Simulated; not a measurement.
# The substitutional impurity O_Cl in Cs2CeCl6 (P-3m1) at charge 0, part 2 of 3

Aim: the structure, spin and electronic states of O_Cl in Cs2CeCl6 (P-3m1) with charge 0. The model is a cell of 54 host atoms with 1 Cl taken out and 1 O put in.

Plane-wave PAW DFT, PBEsol+U (5 eV) and PBE0; relaxation and single points of a defect supercell.

So far: The structure; Relaxing the atoms, PBEsol+U (5 eV).

In doubt: a part-filled 4f shell, where there is one, can sit in one of many states, so energies may not be the lowest and differences between runs may mislead; derivatives with an open 4f shell can jump between states, which bears on forces and vibrations; the hybrid run may have settled on a false gap or state (step 4), so the values of those runs are not to be relied on; where a d or f shell is part filled, a hybrid can land on a higher state (step 4), so the values of those runs are not to be relied on.

## Step 2: Relaxing the atoms, PBEsol+U (5 eV) (continued)

Level of this step: plane-wave PAW DFT, PBEsol+U; relaxation of all atoms of a supercell; PAW set soft_1.

Relaxation path:

| step | energy less that of the first step (eV) | largest force component (eV/Å) |
| --- | --- | --- |
| 1 | 0.0000 | 1.4676 |
| 2 | -0.6788 | 1.0642 |
| 3 | -0.8650 | 0.8182 |
| 4 | -1.0952 | 0.9676 |
| 5 | -1.2041 | 0.2316 |
| 6 | -1.2229 | 0.0449 |
| 7 | -1.2265 | 0.0230 |
| 8 | -1.2277 | 0.0151 |
| 9 | -1.2284 | 0.0084 |
| 10 | -1.2287 | 0.0111 |

The atoms that moved most (Å, from the sites as typed, ahead of the random displacement, the mean shift of all atoms taken out):

| atom | dx | dy | dz | length |
| --- | --- | --- | --- | --- |
| O51 | 0.457 | -0.249 | -0.359 | 0.632 |
| Cl15 | -0.002 | -0.004 | 0.122 | 0.122 |
| Ce36 | -0.079 | 0.048 | 0.073 | 0.117 |
| Cl48 | 0.066 | -0.082 | -0.028 | 0.109 |
| Cl53 | 0.103 | -0.015 | -0.029 | 0.108 |
| Cs6 | 0.089 | -0.051 | -0.011 | 0.103 |
| Cl54 | 0.041 | 0.071 | 0.044 | 0.093 |
| Cl47 | -0.047 | -0.064 | 0.049 | 0.093 |

The largest force component ends at 0.0111 eV/Å, within the tolerance of 0.02 eV/Å. The energy fell by 1.23 eV, counted from the randomly displaced start.

Neighbours of O51 at the end:

| atom | distance (Å) |
| --- | --- |
| Ce36 | 1.863 |
| Cl12 | 3.271 |
| Cl17 | 3.276 |
| Cl54 | 3.395 |
| Cl47 | 3.402 |
| Cs6 | 3.685 |
| Cs28 | 3.734 |
| Cs29 | 3.765 |

## Step 3: Levels and charges at this geometry

The energy is taken again at one point at (¼, ¼, ¼), on the same structure. This run also reports how far each state near the gap is spread, and the spin density at the nuclei.

The sampling is now one point at (¼, ¼, ¼).

Contents of q0_M1.semi/input.yaml:

```yaml
crystal:
  checkpoint: "../q0_M1.relax.run"
  host: checkpoint
basis:
  ecutwfc: 420
  xc_grid: 2
hamiltonian:
  xc: pbesol
  hubbard:
    sites: [{ species: Ce, l: f, u_eff: 5.0 }]
    projectors: ortho-atomic
  pseudopotentials: { kind: paw, paw: { folder: soft_1 }, xc_functional: pbe }
kpoints:
  mp_grid: { grid: [1, 1, 1], shift: [0.25, 0.25, 0.25] }
magnetization:
  spin_polarized: true
  initial_magnetization: 1
  spin_locking: { lock_magnetization: hard }
scf:
  occupations: { method: fermi_dirac, width: 0.01 }
  max_iter: 80
output:
  forces: true
  charged_corrections:
    epsilon: [3.27, 3.27, 3.08]
    static_epsilon: [9.02, 9.02, 7.33]
    defect_position: [0.666667, 0.502577, 0.619718]
  eigenvalues: true
  eigenstates: { localisation: true }
  populations: true
  efg: {}
  write_density: true
  write_potential: true
  volumetric_format: npy
checkpoint:
  read: "../q0_M1.relax.run"
  write: "../q0_M1.semi.run"
  compress: false
  write_wavefunctions: false
  write_every: 100000
```

Started as:

```sh
$ dft run input.yaml --threads 8 --pin off --max-ram 17899MiB --backend cpu --events-out ev --progress --plain --runs-dir out
```

Numbers of over 12 decimals in the logs are rounded to 6 here.

The program printed:

```text
[...]
crystal.checkpoint: the structure is that of <dir>, a `relax` run, at its step 10: its result, under pbesol at a charge of 0 e; 54 atoms read, 0 with a starting moment; crystal.structure_sha256 for this input is
Cs, Ce: output.efg is read without spin–orbit coupling, which moves field gradients at and beside such atoms by some per cent and up to a factor of two; PAW files take it under magnetization.noncollinear and magnetization.spin_orbit
[...]
Crystal: 54 atoms, lattice volume = 1724.988 Å³
Basis set: ecut = 420 eV, 33845 PW (Γ), exchange–correlation on 180×180×162 points (8 copies of the dense FFT grid, shifted against one another)
Bands: 270, of which v1, the nominal top of the filled ones, is band 216 counted from 1 (215 counted from 0)
Symmetry: 1 space group operations
[...]
k-points: 1
[...]
Stability of the state it starts from, as read at its close in the collinear treatment: not read negative (Ritz values of 1 − χ₀K, real part plus size of imaginary part, from 0.76 to 0.93, by its mixing steps under no symmetry); [...]
Starting moments: Σ|m| = 1 μB on 54 of 54 sites; this step starts from the density that it was given
[...]
iter 1 solved again at ethr=1.10e-6 eV; its pass at ethr=3.10e-3 eV (dr2=4.76e-3 eV) is discarded
[...]
SCF iter  14: F=-143723.654839 eV  HF=-143723.654839 eV  |F-HF|=8.15e-10  |Δ(HF+E_count)|=  3.20e-10  Δρ=1.80e-7 (↑1.22e-7 ↓1.80e-7)  dr2=1.96e-9  dr2_m=1.61e-10  M=1.000 μB ∫|m|=1.063 μB  ethr=4.14e-12  ⟨swp⟩=6.0  Hψ=2706  notcnv=0
SCF 1 converged in 14 iterations: F = -143723.654839 eV  dr2 = 1.96e-9
[...]
SCF converged after 14 iterations
[...]
Magnetization: 1.0000 μB (216.0000 up, 215.0000 down)
Absolute magnetization: 1.0653 μB (∫|ρ↑−ρ↓|, with the PAW one-centre terms)
[...]
Per-site moments (μB) at R_I (Å): [(0.000187288, 1.473482), (0.000198932, 1.475120), (0.000367257, 1.511219), [... 51 left out ...]
Free energy (F): -143723.654839 eV
[...]
Internal energy: -143723.649480 eV  (E = F + TS)
E sigma→0 (E₀):  -143723.652160 eV
Entropy (-TS):   -0.005359 eV (-0.099 meV/atom)
Fermi energy:    2.383003 (↑ 3.320628, ↓ 2.382884) eV
[...]
--- Forces (eV/Å), atoms counted from 1 ---
  atom   1  Cs    -0.00069034    -0.00321478    -0.00648843
  atom   2  Cs     0.00095861     0.00109709    -0.00900696
  [... 3 atoms left out ...]
  atom   6  Cs     0.00032126     0.00018851    -0.00028874
  [... 5 atoms left out ...]
  atom  12  Cl     0.00620185     0.01095832     0.00694313
  [... 4 atoms left out ...]
  atom  17  Cl    -0.00865365    -0.01131786     0.00722483
  [... 10 atoms left out ...]
  atom  28  Cs    -0.00374361    -0.00052131     0.00441947
  atom  29  Cs    -0.00093142     0.00361933     0.00531468
  [... 3 atoms left out ...]
  atom  33  Cs     0.00127095    -0.00130887     0.00556098
  [... 2 atoms left out ...]
  atom  36  Ce     0.03496918    -0.00836230     0.04158628
  [... 11 atoms left out ...]
  atom  48  Cl     0.00142400     0.00478879     0.00063889
  [... 2 atoms left out ...]
  atom  51  O     -0.04823720     0.01898725    -0.01504619
  [... 1 atom left out ...]
  atom  53  Cl    -0.00406472    -0.00305059    -0.00006211
  [... 1 atom left out ...]
  max |Σ_I F_I| component: 8.78e-6 eV/Å
--- PAW observables at the nuclei: V_zz in 10²¹ V/m², potentials from the cell's mean, atoms counted from 1 ---
  [... 10 lines on atoms farther from the defect left out ...]
  atom   6  Cs V_zz =    +0.865416   η = 0.9962   by run symmetry: allowed
            electrostatic potential = -9373.746460 V   contact ρ = 2042330.574725 e/Å³   contact ρ_s (e/Å³): all electrons -0.011289, valence -0.011366
  [... 10 lines on atoms farther from the defect left out ...]
  atom  12  Cl V_zz =    +3.909693   η = 0.4213   by run symmetry: allowed
[...]
atom  17  Cl V_zz =    +4.163702   η = 0.3888   by run symmetry: allowed
[...]
atom  28  Cs V_zz =    +1.490312   η = 0.1113   by run symmetry: allowed
[...]
atom  29  Cs V_zz =    +1.548729   η = 0.1233   by run symmetry: allowed
[...]
atom  33  Cs V_zz =    +1.263570   η = 0.3603   by run symmetry: allowed
[...]
atom  36  Ce V_zz =   +20.043500   η = 0.2007   by run symmetry: allowed
[...]
atom  48  Cl V_zz =    +3.944750   η = 0.3411   by run symmetry: allowed
[...]
atom  51  O  V_zz =   +12.052169   η = 0.0375   by run symmetry: allowed
[...]
atom  53  Cl V_zz =    +3.925234   η = 0.3618   by run symmetry: allowed
[...]
--- Band table (eV) ---
[...]
Occupation matrices written to <dir>
--- Löwdin populations: 54 sites ---
  site symbol       q [e]    m [muB]
     0     Cs      8.2193     0.0001
     1     Cs      8.2193     0.0001
  [... 3 atoms left out ...]
     5     Cs      8.2113    -0.0003
  [... 5 atoms left out ...]
    11     Cl      7.3909     0.0449
  [... 4 atoms left out ...]
    16     Cl      7.3911     0.0456
  [... 10 atoms left out ...]
    27     Cs      8.2107    -0.0005
    28     Cs      8.2108    -0.0004
  [... 3 atoms left out ...]
    32     Cs      8.2101     0.0001
  [... 2 atoms left out ...]
    35     Ce     11.3640     0.1662
  [... 11 atoms left out ...]
    47     Cl      7.3351     0.0049
  [... 2 atoms left out ...]
    50      O      6.2717     0.3424
  [... 1 atom left out ...]
    52     Cl      7.3362     0.0040
  [... 1 atom left out ...]
  spilling = 0.003116 (of n_electrons = 431.000000)
```

The job ended after 74 s (8 threads of Arm Neoverse V2, shared host; peak memory 4.9 GiB).

The column dr2 measures how far the density is from self-consistency, as an energy; F and HF (Harris–Foulkes) agree once it is small.

Under PBEsol+U (5 eV) at one point at (¼, ¼, ¼) the largest force component on this structure is 0.05 eV/Å.

States next to the filling edge at the first k-point, on the run's own zero (eigenstates.tsv). The participation number counts the atoms that a state is spread over, of 54; bands count from 0.

| spin | band | energy (eV) | occupation | participation | largest share on | share |
| --- | --- | --- | --- | --- | --- | --- |
| down | 209 | 2.222 | 1.00 | 25.4 | Cl26 | 0.07 |
| down | 210 | 2.231 | 1.00 | 26.2 | Cl54 | 0.08 |
| down | 211 | 2.249 | 1.00 | 28.5 | Cl47 | 0.06 |
| down | 212 | 2.281 | 1.00 | 17.5 | Cl17 | 0.13 |
| down | 213 | 2.311 | 1.00 | 13.9 | Cl12 | 0.16 |
| down | 214 | 2.358 | 0.93 | 8.2 | Cl12 | 0.20 |
| down | 215 | 2.408 | 0.07 | 5.4 | O51 | 0.34 |
| down | 216 | 4.327 | 0.00 | 2.6 | Ce34 | 0.48 |
| down | 217 | 4.334 | 0.00 | 2.9 | Ce34 | 0.51 |
| down | 218 | 4.344 | 0.00 | 5.2 | Ce35 | 0.30 |
| down | 219 | 4.346 | 0.00 | 5.4 | Ce8 | 0.24 |
| up | 210 | 2.208 | 1.00 | 28.5 | Cl17 | 0.08 |
| up | 211 | 2.219 | 1.00 | 25.1 | Cl38 | 0.08 |
| up | 212 | 2.238 | 1.00 | 25.6 | Cl41 | 0.08 |
| up | 213 | 2.253 | 1.00 | 23.3 | Cl17 | 0.10 |
| up | 214 | 2.276 | 1.00 | 19.3 | Cl12 | 0.12 |
| up | 215 | 2.319 | 1.00 | 8.6 | Cl17 | 0.19 |
| up | 216 | 4.331 | 0.00 | 2.7 | Ce34 | 0.49 |
| up | 217 | 4.336 | 0.00 | 2.9 | Ce34 | 0.51 |
| up | 218 | 4.346 | 0.00 | 5.6 | Ce9 | 0.25 |
| up | 219 | 4.347 | 0.00 | 4.9 | Ce8 | 0.27 |
| up | 220 | 4.348 | 0.00 | 5.3 | Ce35 | 0.30 |

Under PBEsol+U (5 eV) at one point at (¼, ¼, ¼), the highest filled state is spin down, spread over 8 of 54 atoms, and the lowest empty one, 0.05 eV above it, is spin down, spread over 5 of 54 atoms.

Löwdin populations of the atoms near the centre, and their excess over far atoms of the same element, which can also hold differences between inequivalent host sites (the log counts sites from 0):

| atom | distance from the centre (Å) | electrons | excess |
| --- | --- | --- | --- |
| O51 | 0.64 | 6.272 | - |
| Ce36 | 2.50 | 11.364 | -0.023 |
| Cl53 | 3.55 | 7.336 | 0.014 |
| Cl48 | 3.55 | 7.335 | 0.013 |
| Cs6 | 3.65 | 8.211 | -0.008 |
| Cl17 | 3.68 | 7.391 | 0.069 |
| Cl12 | 3.69 | 7.391 | 0.069 |
| Cs28 | 3.70 | 8.211 | -0.009 |

The largest moments in the atoms' spheres: O51 0.29, Ce36 0.14, Cl15 0.13, Cl47 0.05, Cl54 0.04, Cl17 0.04 μB.

Isotropic hyperfine couplings from the contact spin densities (Fermi contact term with core polarisation, no dipolar part), the largest:

| atom | isotope | distance from the centre (Å) | contact spin density (e/Å³) | A (MHz) |
| --- | --- | --- | --- | --- |
| Cl11 | 35Cl | 6.35 | 0.0212 | 1.4 |
| Cl18 | 35Cl | 6.34 | 0.0208 | 1.4 |
| Cs30 | 133Cs | 6.41 | -0.0134 | -1.2 |
| Cs6 | 133Cs | 3.65 | -0.0113 | -1.0 |
| O51 | 17O | 0.64 | 0.0100 | -0.9 |
| Cl50 | 35Cl | 7.38 | 0.0100 | 0.7 |
| Cl49 | 35Cl | 7.38 | 0.00905 | 0.6 |
| Cs29 | 133Cs | 3.70 | -0.00666 | -0.6 |
| Cl47 | 35Cl | 3.81 | 0.00763 | 0.5 |
| Cl54 | 35Cl | 3.82 | 0.00691 | 0.4 |

Spin density in the bc plane at fractional x = 0.667, through the centre, with atoms of Cs and Ce and Cl and O within 0.45 Å of it.

Ten even steps from '0' (0.00 e/Å³) to '9' (0.56 e/Å³), each cell a mean:
```
000000000000000000000000000000000000
000000000000000000000000000000000000
000000000000000000000000000000000000
000000000000000000000000000000000000
000000000000000000000000000000000000
000000000000000000000000000000000000
000000000000000000000000000000000000
000000000000000000000000000000000000
000000000000000013200000000000000000
000000000000000479400000000000000000
000000000000100461000000000000000000
000000000001220000000000000000000000
000000000001110000000000000000000000
000000010000000000000000000000000000
000010011000000000000000000000000000
000010000000000000000000000000000000
000000000000000000000000000000000000
000000000000000000000000000000000000
000000000000000000000000000000000000
000000000000000000000000000000000000
000000000000000000000000000000000000
000000000000000000000000000000000000
000000000000000000000000000000000000
000000000000000000000000000000000000
```
Columns run along b (12.9 Å), rows up along c (12.0 Å). Atoms in or near the plane, at fractional coordinates: Cs at (0.00, 0.13), Cs at (0.66, 0.37), Ce at (0.34, 0.00), Cl at (0.16, 0.39), Cl at (0.50, 0.12), Cs at (0.00, 0.64), Cs at (0.67, 0.87), Ce at (0.34, 0.51), Cl at (0.17, 0.88), O at (0.46, 0.59).

Valence density in the bc plane at fractional x = 0.667, through the centre, with atoms of Cs and Ce and Cl and O within 0.45 Å of it. It is the smooth field of the valence electrons, not physical close to the nuclei.

Ten steps, logarithmic in the rise over the least value, from '0' (-0.2 e/Å³) to '9' (6.6 e/Å³), each cell a mean:
```
333344544577776433333344544333233333
333466665556665333333456665433333333
333566676444433333334565356533333333
333567765433333333333565466533333333
333345554333333333333456665433333333
333333333332222222223334443332223333
554333333332223333322333333332233345
666433333333333344333223333333333566
056533333333334677533223333333334565
566433333345556899743323333333333566
554333333467776788643323333333333345
333333334577777655433333333332223333
333345554567776533333344443332233333
333567765456665333333566665333333333
333566676433333333334664465433333333
333467765433333333334664466433333333
333345544333333333333566665333333333
333333333322223333333344443332223333
554333333332233334443333333332233345
665433333333333456665333333333333566
156533333333333567676433333333334564
566433333344444567676433333333334566
654333333467776556665333333333333455
433333334577777544443333333332233333
```
Columns run along b (12.9 Å), rows up along c (12.0 Å). Atoms in or near the plane, at fractional coordinates: Cs at (0.00, 0.13), Cs at (0.66, 0.37), Ce at (0.34, 0.00), Cl at (0.16, 0.39), Cl at (0.50, 0.12), Cs at (0.00, 0.64), Cs at (0.67, 0.87), Ce at (0.34, 0.51), Cl at (0.17, 0.88), O at (0.46, 0.59).

Electrostatic potential energy in the bc plane at fractional x = 0.667, through the centre, with atoms of Cs and Ce and Cl and O within 0.45 Å of it. With pseudopotentials it is smooth inside the atoms' cores, unlike the true potential.

Values in eV, 13 rows by 16 columns, each cell a mean:
```
  8   7  -7  -4 -17 -32 -17   5   8   3  -9  -6   5   9   9   9
  9  -1 -34 -23   3   0   4   8   7  -7 -19 -19   0   8   9   9
  8   7  -4   2   9   9   9   9   8   1 -12  -9   4   8   9   8
 -8   3   8  10  10   9  10  10   9   8   7   7   8   8   6  -4
-19  -8   7   9   7   5   5  -9   5   9   9   9   9   8   1 -18
-14   0   8   6  -9 -25 -19 -29   0   9   9   9   9   9   5 -10
  6   7   5   3 -21 -36 -25   3   8   6   3   5   8   9   8   7
  9   0 -31 -19  -2 -12  -3   7   7  -7 -18 -13   5   9   9   9
  9   3 -19  -8   8   8   8   9   7 -10 -19 -16   4   9   9   9
  5   7   8   9  10  10  10  10   8   4  -2   2   7   9   8   5
-17  -2   8   9   9   8   8  -3 -10   6   8   9   9   8   3 -14
-19  -5   7   7   2  -4   1 -23 -33   0   9   9   9   8   0 -18
 -3   5   8   4 -21 -34 -20   0   0   7   8   8   9   9   7  -1
```
Columns run along b (12.9 Å; values clipped at the 3rd and 97th percentile), rows up along c (12.0 Å). Atoms in or near the plane, at fractional coordinates: Cs at (0.00, 0.13), Cs at (0.66, 0.37), Ce at (0.34, 0.00), Cl at (0.16, 0.39), Cl at (0.50, 0.12), Cs at (0.00, 0.64), Cs at (0.67, 0.87), Ce at (0.34, 0.51), Cl at (0.17, 0.88), O at (0.46, 0.59).

## Step 4: Single point, PBE0

Exact exchange opens the gap and lessens the self-interaction that spreads bound carriers; this run is a single point, since a relaxation would cost many times more. This run also reports how far each state near the gap is spread, and the spin density at the nuclei.

The sampling is now the zone centre alone.

Contents of q0_M1.hyb/input.yaml:

```yaml
crystal:
  checkpoint: "../q0_M1.relax.run"
  host: checkpoint
basis:
  ecutwfc: 420
  xc_grid: 2
hamiltonian:
  xc: pbe0
  pseudopotentials: { kind: paw, paw: { folder: soft_1 } }
kpoints:
  mp_grid: { grid: [1, 1, 1] }
magnetization:
  spin_polarized: true
  initial_magnetization: 1
  spin_locking: { lock_magnetization: hard }
scf:
  occupations: { method: fermi_dirac, width: 0.01 }
  max_iter: 80
output:
  forces: true
  charged_corrections:
    epsilon: [3.27, 3.27, 3.08]
    static_epsilon: [9.02, 9.02, 7.33]
    defect_position: [0.666667, 0.502577, 0.619718]
  eigenvalues: true
  eigenstates: { localisation: true }
  populations: true
  efg: {}
  write_density: true
  write_potential: true
  volumetric_format: npy
checkpoint:
  write: "../q0_M1.hyb.run"
  compress: false
  write_wavefunctions: false
  write_every: 100000
```

The program printed:

```text
[...]
Ce: projections on atomic orbitals take those of the free atom [Kr 4d10] 4f1 5s2 5p6 5d1 6s2, of charge +0.00 (hamiltonian.pseudopotentials.projection_atoms); the dataset's partial waves leave at most 1.3e-5 of an orbital's norm unspanned inside its sphere
[...]
Crystal: 54 atoms, lattice volume = 1724.988 Å³
Basis set: ecut = 420 eV, 33845 PW (Γ), exchange–correlation on 180×180×162 points (8 copies of the dense FFT grid, shifted against one another)
Bands: 270, of which v1, the nominal top of the filled ones, is band 216 counted from 1 (215 counted from 0)
Symmetry: 1 space group operations
[...]
k-points: 1
[...]
Starting moments: Σ|m| = 1 μB on 1 of 54 sites
[...]
atom  51  O  V_zz =   +19.937283   η = 0.0150   by run symmetry: allowed
[...]
atom  53  Cl V_zz =    +4.215743   η = 0.3287   by run symmetry: allowed
[...]
--- Band table (eV) ---
[...]
--- Löwdin populations: 54 sites ---
  site symbol       q [e]    m [muB]
     0     Cs      8.2054     0.0000
     1     Cs      8.2054     0.0000
[...]
5     Cs      8.1978    -0.0007
[...]
11     Cl      7.4190     0.0247
[...]
16     Cl      7.4195     0.0243
[...]
27     Cs      8.1976    -0.0005
    28     Cs      8.1977    -0.0005
  [... 3 atoms left out ...]
    32     Cs      8.1975    -0.0000
  [... 2 atoms left out ...]
    35     Ce     11.1936     0.1500
  [... 11 atoms left out ...]
    47     Cl      7.3770     0.0013
  [... 2 atoms left out ...]
    50      O      6.2215     0.6134
  [... 1 atom left out ...]
    52     Cl      7.3771     0.0012
  [... 1 atom left out ...]
  spilling = 0.002784 (of n_electrons = 431.000000)
[key lines of the parts left out:]
Magnetization: 1.0000 μB (216.0000 up, 215.0000 down)
Free energy (F): -146055.033461 eV
Fermi energy:    1.924661 (↑ 3.089700, ↓ 1.922484) eV
```

The job ended after 9.3 min (8 threads; peak memory 5.5 GiB; 70 min of CPU time).

Under PBE0 at the zone centre alone the largest force component on this structure is 0.77 eV/Å, so it isn't at rest in these settings.

Under PBE0 at the zone centre alone, the highest filled state is spin down, spread over 30 of 54 atoms, and the lowest empty one, 1.69 eV above it, is spin down, spread over 3 of 54 atoms.

The largest moments in the atoms' spheres: O51 0.53, Ce36 0.12, Cl15 0.12, Cl12 0.02, Cl17 0.02, Cl54 0.02 μB.

Contact couplings A = (2/3) μ0 ge μB gN μN ρs / (2S h), for each element's most abundant magnetic isotope:

| atom | isotope | distance from the centre (Å) | contact spin density (e/Å³) | A (MHz) |
| --- | --- | --- | --- | --- |
| O51 | 17O | 0.64 | 0.128 | -11.5 |
| Cl15 | 35Cl | 5.16 | 0.0788 | 5.1 |
| Cs6 | 133Cs | 3.65 | -0.0152 | -1.3 |
| Cs28 | 133Cs | 3.70 | -0.0140 | -1.2 |
| Cs29 | 133Cs | 3.70 | -0.0127 | -1.1 |

Spin density in the bc plane at fractional x = 0.667, through the centre, with atoms of Cs and Ce and Cl and O within 0.45 Å of it.

Ten even steps from '0' (0.0 e/Å³) to '9' (1.0 e/Å³), each cell a mean:
```
000000000000000000000000000000000000
000000000000000000000000000000000000
000000000000000000000000000000000000
000000000000000000000000000000000000
000000000000000000000000000000000000
000000000000000000000000000000000000
000000000000000000000000000000000000
000000000000000000000000000000000000
000000000000000013200000000000000000
000000000000000479510000000000000000
000000000000100451000000000000000000
000000000000100000000000000000000000
000000000000000000000000000000000000
000000000000000000000000000000000000
000000000000000000000000000000000000
000000000000000000000000000000000000
000000000000000000000000000000000000
000000000000000000000000000000000000
000000000000000000000000000000000000
000000000000000000000000000000000000
000000000000000000000000000000000000
000000000000000000000000000000000000
000000000000000000000000000000000000
000000000000000000000000000000000000
```
Columns run along b (12.9 Å), rows up along c (12.0 Å). Atoms in or near the plane, at fractional coordinates: Cs at (0.00, 0.13), Cs at (0.66, 0.37), Ce at (0.34, 0.00), Cl at (0.16, 0.39), Cl at (0.50, 0.12), Cs at (0.00, 0.64), Cs at (0.67, 0.87), Ce at (0.34, 0.51), Cl at (0.17, 0.88), O at (0.46, 0.59).

(Part 2 of 3 ends here.)

[Logs are printed without paths, hosts, clocks, repeated set-up lines and the standing remarks that a program may print on its own settings, such as how far it seeks lower states.]

[Hosts, paths, dates, database ids (printed as entryN), source tags and the programs' standing remarks are cut or masked in the printed files.]

[A defect's name tells the site on which it was built; relaxed atoms can leave that site.]

[For some hosts the program warned that the k-mesh of the response run may be too coarse for force constants and the static dielectric constant; such warnings are not shown here.]
